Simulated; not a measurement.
# Preparing SiC (P6_3mc) as a host crystal

Aim: the runs on the perfect crystal SiC (P6_3mc) that a defect calculation needs first.

Main program and level: unnamed code; plane-wave PAW DFT, r2SCAN; single point of the host's primitive cell on a dense mesh; PAW set soft_1, in the first sound run; inputs show where later runs differ.

## 1. The starting structure

It takes space group P6_3mc (No. 186, hexagonal). The conventional cell has a = 3.125 Å, b = 3.125 Å, c = 15.334 Å, α = 90.00°, β = 90.00°, γ = 120.00°. Nearest to Si lie 4 C at 1.91 to 1.92 Å. Si has 4 C at 1.91 to 1.92 Å nearest. Nearest to C lie 4 Si at 1.91 to 1.92 Å. Nearest to C lie 4 Si at 1.91 to 1.92 Å. Farther neighbours are not listed.

## 2. Primitive cell on a dense mesh

A dense mesh gives the host's converged energy, against which the supercell's sampling is tested.

File dense/input.yaml:

```yaml
crystal:
  lattice:
    - [3.1248449507, 0.0, 0.0]
    - [-1.5624224754, 2.7061951102, 0.0]
    - [0.0, 0.0, 15.3344823687]
  atoms:
    - { symbol: Si, position: [0.3333333333, 0.6666666667, 0.8329853991] }
    - { symbol: Si, position: [0.6666666667, 0.3333333333, 0.3329853991] }
    - { symbol: Si, position: [0.6666666667, 0.3333333333, 0.666501017] }
    - { symbol: Si, position: [0.3333333333, 0.6666666667, 0.166501017] }
    - { symbol: Si, position: [0.0, 0.0, 0.4997224787] }
    - { symbol: Si, position: [0.0, 0.0, 0.9997224787] }
    - { symbol: C, position: [0.0, 0.0, 0.8743669375] }
    - { symbol: C, position: [0.0, 0.0, 0.3743669375] }
    - { symbol: C, position: [0.3333333333, 0.6666666667, 0.7079966829] }
    - { symbol: C, position: [0.6666666667, 0.3333333333, 0.2079966829] }
    - { symbol: C, position: [0.6666666667, 0.3333333333, 0.5415284848] }
    - { symbol: C, position: [0.3333333333, 0.6666666667, 0.0415284848] }
basis:
  ecutwfc: 500
  xc_grid: 2
hamiltonian:
  xc: r2scan
  pseudopotentials: { kind: paw, paw: { folder: soft_1 } }
kpoints:
  mp_grid: { grid: [10, 10, 2] }
scf:
  occupations: { method: fermi_dirac, width: 0.01 }
  max_iter: 80
```

Started as:

```bash
> dft run input.yaml --threads 4 --pin off --max-ram 15073MiB --backend cpu --events-out ev --progress --plain --runs-dir out
```

Numbers of over 12 decimals in the logs are rounded to 6 here.

Output:

```text
Engine: dft, aarch64-unknown-linux-gnu
Pseudopotentials: kind: paw
Pseudopotential: Si, paw, valence charge 4, recommended cutoff 500 eV (meta_gga), soft_1/Si.paw
Pseudopotential: C, paw, valence charge 4, recommended cutoff 500 eV (meta_gga), soft_1/C.paw
Functional definition: r2SCAN
  parameter k0 = 0.174
  parameter k1 = 0.065
  parameter a1 = 4.9479
  exchange = r2scan_x(k0 = k0, k1 = k1, a1 = a1)
  correlation = r2scan_c
Crystal: 12 atoms, lattice volume = 129.675 Å³
Basis set: ecut = 500 eV, 3319 PW (Γ), exchange–correlation on 48×48×240 points (8 copies of the dense FFT grid, shifted against one another)
Bands: 36, of which v1, the nominal top of the filled ones, is band 24 counted from 1 (23 counted from 0)
Symmetry: 12 space group operations
Space group: P63mc (ITA 186), of the structure as read, at distance tolerance 5.1e-5 Å
k-points: 28 of 200
Non-local potential: Si, projectors of the file, l = 0: 2, l = 1: 2, l = 2: 1
Non-local potential: C, projectors of the file, l = 0: 2, l = 1: 2, l = 2: 1
PAW form: soft (Blöchl's): semilocal exchange-correlation on the pseudo side does not see the compensation charge
PAW frozen core: Si, regenerated for the run's functional (the file was generated under x = pbe(κ = 0.804, μ = 0.219515), c = pbe(β = 0.066725))
PAW frozen core: C, regenerated for the run's functional (the file was generated under x = pbe(κ = 0.804, μ = 0.219515), c = pbe(β = 0.066725))
PAW one-centre angular grid: Si, 302 points (default); XC on 160 Gauss nodes
PAW one-centre angular grid: C, 302 points (default); XC on 219 of its mesh's 2255 points in the sphere
Initial density: superposition of atomic densities (chi_scale 0.1, normalization cell, long waves kept (reshape's long-wave potential 0.00 eV rms))
Initial wavefunctions: pseudopotential atomic-orbital guess
Functional: x = r2scan, c = r2scan; τ floored in thin density (d = 2e-4 eV/Å³)
SCF iter   1: F=—  HF=-5353.885526 eV  |F-HF|=—  |Δ(HF+E_count)|=         —  Δρ=1.25e-1  dr2=2.55e1  dr2_τ=2.81e0  ethr=3.10e-3  ⟨swp⟩=7.1  Hψ=5334  notcnv=0  defer=3
preconditioner: auto → none  [insulator: Δε(μ)=3.764 eV  Ē_g=13.165 eV  σ=0.010 eV  W_gap=1.00  n_scr=10 (ndim 8)  ℏωp=22.6 eV  f_vac=0.000  D(μ)=0.00/eV (n_scr^D=0)  ε∞_Penn≈3.9]
SCF iter   2: F=—  HF=-5347.601205 eV  |F-HF|=—  |Δ(HF+E_count)|=    6.28e0  Δρ=4.36e-2  dr2=1.30e0  dr2_τ=5.99e-1  ethr=3.10e-3  ⟨swp⟩=3.9  Hψ=2724  notcnv=0  defer=184
SCF iter   3: F=—  HF=-5347.748311 eV  |F-HF|=—  |Δ(HF+E_count)|=   1.47e-1  Δρ=1.98e-2  dr2=2.69e-1  dr2_τ=7.75e-3  ethr=2.70e-3  ⟨swp⟩=2.6  Hψ=1666  notcnv=0  defer=100
automatic band count: iteration 3 solves 33 bands in place of 36: the levels show a gap, and the empty bands left out lie too high to hold charge; the band table lists the bands solved (type scf.n_extra_bands for more)
SCF iter   4: F=—  HF=-5347.812935 eV  |F-HF|=—  |Δ(HF+E_count)|=   6.46e-2  Δρ=3.45e-3  dr2=1.95e-2  dr2_τ=3.94e-4  ethr=5.61e-4  ⟨swp⟩=3.3  Hψ=1579  notcnv=0  defer=100
SCF iter   5: F=—  HF=-5347.812175 eV  |F-HF|=—  |Δ(HF+E_count)|=   7.60e-4  Δρ=6.29e-4  dr2=5.24e-4  dr2_τ=2.32e-5  ethr=4.07e-5  ⟨swp⟩=3.5  Hψ=1581  notcnv=0  defer=101
SCF iter   6: F=—  HF=-5347.812314 eV  |F-HF|=—  |Δ(HF+E_count)|=   1.38e-4  Δρ=2.28e-4  dr2=3.32e-5  dr2_τ=1.86e-6  ethr=1.09e-6  ⟨swp⟩=2.4  Hψ=1577  notcnv=0  defer=77
automatic band count: iteration 6 solves 32 bands in place of 33: the levels show a gap, and the empty bands left out lie too high to hold charge; the band table lists the bands solved (type scf.n_extra_bands for more)
SCF iter   7: F=—  HF=-5347.812315 eV  |F-HF|=—  |Δ(HF+E_count)|=   1.13e-6  Δρ=4.66e-5  dr2=6.22e-6  dr2_τ=1.59e-7  ethr=6.91e-8  ⟨swp⟩=2.0  Hψ=1551  notcnv=0  defer=77
SCF iter   8: F=—  HF=-5347.812314 eV  |F-HF|=—  |Δ(HF+E_count)|=   3.63e-7  Δρ=1.85e-5  dr2=5.95e-7  dr2_τ=1.65e-8  ethr=1.30e-8  ⟨swp⟩=2.2  Hψ=1365  notcnv=0  defer=77
SCF iter   9: F=-5347.812315 eV  HF=-5347.812315 eV  |F-HF|=7.95e-9  |Δ(HF+E_count)|=   1.27e-8  Δρ=6.77e-6  dr2=3.18e-8  dr2_τ=3.13e-9  ethr=2.70e-10  ⟨swp⟩=3.0  Hψ=2212  notcnv=0
SCF 1 converged in 9 iterations: F = -5347.812315 eV  dr2 = 3.18e-8
  greatest PAW one-centre occupation: 0.654 electrons in one spin orbital (limit 2), on the C atom at site 7 (counted from 0), in its partial waves of l = 0
SCF converged after 9 iterations
Free energy (F): -5347.812315 eV
Harris-Foulkes:  -5347.812315 eV  (|F-HF|=7.95e-9)
Internal energy: -5347.812315 eV  (E = F + TS)
E sigma→0 (E₀):  -5347.812315 eV
Fermi energy:    10.063685 eV
--- Per-component energies (eV) ---
  E_band       = 132.337879
  E_kinetic    = 788.371941
  E_local      = -587.961122  (includes V_loc(G=0)·N_el)
  E_nonlocal   = 261.083639
  E_hartree    = 196.739315
  E_xc         = -603.779063
  E_vxc        = -700.188745  (∫ρ·V_xc dr)
  E_paw        = -3718.386225  (= ΣΔE_a)
  E_vpaw       = -55.077533  (= ΣTr[D̂ρ^β])
  E_aug_tail   = 0.000091  (compensation charges beyond the density's cutoff)
  E_vtau       = 32.631691  (kinetic-family band-sum trace: ∫τ·v_τ [+ j·A + Jᵃ·Aᵃ] dr)
  E_ewald      = -1683.273649
  E_core_change = -0.607242  (= ΣΔE_core)
  E_smearing   = -0.000000  (= −TS)
  E_closure    = -0.000000  (closes the sum)
  Σ components = -5347.812315   (vs F -5347.812315, Δ=0.00e0)
```

It took 4.2 s on 4 threads of Arm Neoverse V2, shared host; peak memory 0.5 GiB; 16 s of CPU time.

In the SCF lines HF is the Harris–Foulkes energy and dr2 the Hartree energy of the density residual, in eV; the loop may stop once dr2 is under the threshold and the program's other checks hold. Hψ counts applications of the Hamiltonian.

## 3. Self-consistent run

This step: plane-wave PAW DFT, r2SCAN; single point of the defect-free supercell, a test of its k-points; PAW set soft_1.

System of this step: SiC (P6_3mc). The cell holds 108 atoms: 54 Si and 54 C. Its edges and angles: a = 9.375 Å, b = 9.375 Å, c = 15.334 Å, α = 90.0°, β = 90.0°, γ = 120.0°.

File pristine.sampling/input.yaml:

```yaml
crystal:
  lattice:
    - [9.3745348521, 0.0, 0.0]
    - [-4.6872674261, 8.1185853306, 0.0]
    - [0.0, 0.0, 15.3344823687]
  atoms:
    - { symbol: Si, position: [0.1111111111, 0.2222222222, 0.8329853991] }
    - { symbol: Si, position: [0.2222222222, 0.1111111111, 0.3329853991] }
    - { symbol: Si, position: [0.2222222222, 0.1111111111, 0.666501017] }
    - { symbol: Si, position: [0.1111111111, 0.2222222222, 0.166501017] }
    - { symbol: Si, position: [0.0, 0.0, 0.4997224787] }
    - { symbol: Si, position: [0.0, 0.0, 0.9997224787] }
    - { symbol: C, position: [0.0, 0.0, 0.8743669375] }
    - { symbol: C, position: [0.0, 0.0, 0.3743669375] }
    - { symbol: C, position: [0.1111111111, 0.2222222222, 0.7079966829] }
    - { symbol: C, position: [0.2222222222, 0.1111111111, 0.2079966829] }
    - { symbol: C, position: [0.2222222222, 0.1111111111, 0.5415284848] }
    - { symbol: C, position: [0.1111111111, 0.2222222222, 0.0415284848] }
    - { symbol: Si, position: [0.1111111111, 0.5555555556, 0.8329853991] }
    - { symbol: Si, position: [0.2222222222, 0.4444444444, 0.3329853991] }
    - { symbol: Si, position: [0.2222222222, 0.4444444444, 0.666501017] }
    - { symbol: Si, position: [0.1111111111, 0.5555555556, 0.166501017] }
    - { symbol: Si, position: [0.0, 0.3333333333, 0.4997224787] }
    - { symbol: Si, position: [0.0, 0.3333333333, 0.9997224787] }
    - { symbol: C, position: [0.0, 0.3333333333, 0.8743669375] }
    - { symbol: C, position: [0.0, 0.3333333333, 0.3743669375] }
    - { symbol: C, position: [0.1111111111, 0.5555555556, 0.7079966829] }
    - { symbol: C, position: [0.2222222222, 0.4444444444, 0.2079966829] }
    - { symbol: C, position: [0.2222222222, 0.4444444444, 0.5415284848] }
    - { symbol: C, position: [0.1111111111, 0.5555555556, 0.0415284848] }
    - { symbol: Si, position: [0.1111111111, 0.8888888889, 0.8329853991] }
    - { symbol: Si, position: [0.2222222222, 0.7777777778, 0.3329853991] }
    - { symbol: Si, position: [0.2222222222, 0.7777777778, 0.666501017] }
    - { symbol: Si, position: [0.1111111111, 0.8888888889, 0.166501017] }
    - { symbol: Si, position: [0.0, 0.6666666667, 0.4997224787] }
    - { symbol: Si, position: [0.0, 0.6666666667, 0.9997224787] }
[... 72 atom lines left out ...]
    - { symbol: C, position: [0.6666666667, 0.6666666667, 0.8743669375] }
    - { symbol: C, position: [0.6666666667, 0.6666666667, 0.3743669375] }
    - { symbol: C, position: [0.7777777778, 0.8888888889, 0.7079966829] }
    - { symbol: C, position: [0.8888888889, 0.7777777778, 0.2079966829] }
    - { symbol: C, position: [0.8888888889, 0.7777777778, 0.5415284848] }
    - { symbol: C, position: [0.7777777778, 0.8888888889, 0.0415284848] }
basis:
  ecutwfc: 500
  xc_grid: 2
hamiltonian:
  xc: r2scan
  pseudopotentials: { kind: paw, paw: { folder: soft_1 } }
kpoints:
  mp_grid: { grid: [1, 1, 1], shift: [0.25, 0.25, 0.25] }
scf:
  occupations: { method: fermi_dirac, width: 0.01 }
  max_iter: 80
```

Output:

```text
[...]
Crystal: 108 atoms, lattice volume = 1167.076 Å³
Basis set: ecut = 500 eV, 29623 PW (Γ), exchange–correlation on 144×144×240 points (8 copies of the dense FFT grid, shifted against one another)
Bands: 324, of which v1, the nominal top of the filled ones, is band 216 counted from 1 (215 counted from 0)
Symmetry: 18 space group operations
k-points: 1
[...]
SCF iter   1: F=—  HF=-48187.911552 eV  |F-HF|=—  |Δ(HF+E_count)|=         —  Δρ=1.24e-1  dr2=2.26e2  dr2_τ=2.48e1  ethr=3.10e-3  ⟨swp⟩=6.0  Hψ=1490  notcnv=0  defer=55
[...]
SCF iter   8: F=-48134.655805 eV  HF=-48134.655805 eV  |F-HF|=2.87e-8  |Δ(HF+E_count)|=   1.40e-6  Δρ=3.36e-6  dr2=9.37e-8  dr2_τ=4.52e-9  ethr=2.31e-10  ⟨swp⟩=2.0  Hψ=691  notcnv=0
SCF 1 converged in 8 iterations: F = -48134.655805 eV  dr2 = 9.37e-8
[...]
SCF converged after 8 iterations
Free energy (F): -48134.655805 eV
[...]
Internal energy: -48134.655805 eV  (E = F + TS)
E sigma→0 (E₀):  -48134.655805 eV
Fermi energy:    10.116039 eV
[...]
```

The job ended after 21 s (4 threads; peak memory 2.8 GiB; 81 s of CPU time).

This step gave:

```yaml
energy_over_dense_mesh: -0.04023 eV/atom
```

(Continued in part 2 of 3.)

[Logs are printed without paths, hosts, clocks, repeated set-up lines and the standing remarks that a program may print on its own settings, such as how far it seeks lower states.]

[Hosts, paths, dates, database ids (printed as entryN), source tags and the programs' standing remarks are cut or masked in the printed files.]

[Runs of the host that timed out are not shown.]

[For some hosts the program warned that the k-mesh of the response run may be too coarse for force constants and the static dielectric constant; such warnings are not always shown.]
